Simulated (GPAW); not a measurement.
# The S K excitation threshold of CaS (Oldhamite, Fm-3m) under uniform strain

For each volume the threshold was computed as E(hole) − E(ground) plus the lowest empty eigenvalue of the hole cell (GPAW, PBE, 8-atom cell, total energies on 3×3×3 k points, the eigenvalue on 4×4×4, hole spin-paired). The values are raw, 17 eV above the value with the free atom's term for the hole's spin taken off; only their change is used. The threshold is the spectrum's zero, where absorption may be weak, not the visible edge.

| volume | ln(V/V₀) | threshold (eV) |
| --- | --- | --- |
| V × 1 | +0.00000 | 2483.057 |
| V × 1.03 | +0.02956 | 2483.106 |
| V × 1.06 | +0.05827 | 2483.148 |
| V × 1.09 | +0.08618 | ? |

The database entry behind the starting cell differs from later determinations by our own check (0.1 to 0.3 % short, probably kX units), so it need not match the best structure at ambient conditions.

**Question.** Fit a straight line in ln(V/V₀), give its slope, and predict the threshold at V × 1.09.

The means of the given rows are x̄ = +0.02928 and Ē = 2483.104 eV. Σ(x − x̄)(E − Ē) = 0.002652 and Σ(x − x̄)² = 0.001698, so the slope is +1.56 eV, and the line passes the given rows within 0.002 eV. At x = +0.08618 it gives 2483.104 + (+1.56) × (+0.05690) = 2483.193 eV. The run gives 2483.183 eV, a miss of +0.010 eV over a total move of +0.126 eV. The slope is the clamped-ion volume deformation potential of the lowest empty level of the hole cell on this mesh (the hole may pull it below the band edge) against the S 1s level, with the hole's relaxation included: the threshold rises by 0.016 eV for 1 % of expansion. The charged cell's image error also scales with the cell's size and isn't taken out.

Measured cost of this study's runs, whether or not they are used above (GPAW, PBE, CaS, cutoff 430 eV), all on 2 MPI ranks of Arm Neoverse V2, shared host:

| run | atoms | k-mesh | spectrum's k-mesh | empty bands | core hole | wall time |
| --- | --- | --- | --- | --- | --- | --- |
| SCF | 2 | 8×8×8 | – | – | – | 5.9 s |
| core-level spectrum | 8 | 3×3×3 | 4×4×4 | 112 | FCH | 64 s |
| core-level spectrum | 8 | 3×3×3 | 4×4×4 | 115 | FCH | 66 s |
| core-level spectrum | 8 | 3×3×3 | 4×4×4 | 119 | FCH | 70 s |
| core-level spectrum | 8 | 3×3×3 | 4×4×4 | 122 | FCH | 75 s |

[Hosts, paths, dates, database ids (printed as entryN), source tags and the programs' standing remarks are cut or masked in the printed files.]

[Lists of maxima count a maximum above −3 eV only where it reaches 4 % of the highest in the window and stands out from its surroundings by 2 % of it (1.5 % where it reaches 55 %); shoulders and weaker maxima are passed over, and of the rest the first, up to two pre-edge ones and the few strongest are named.]
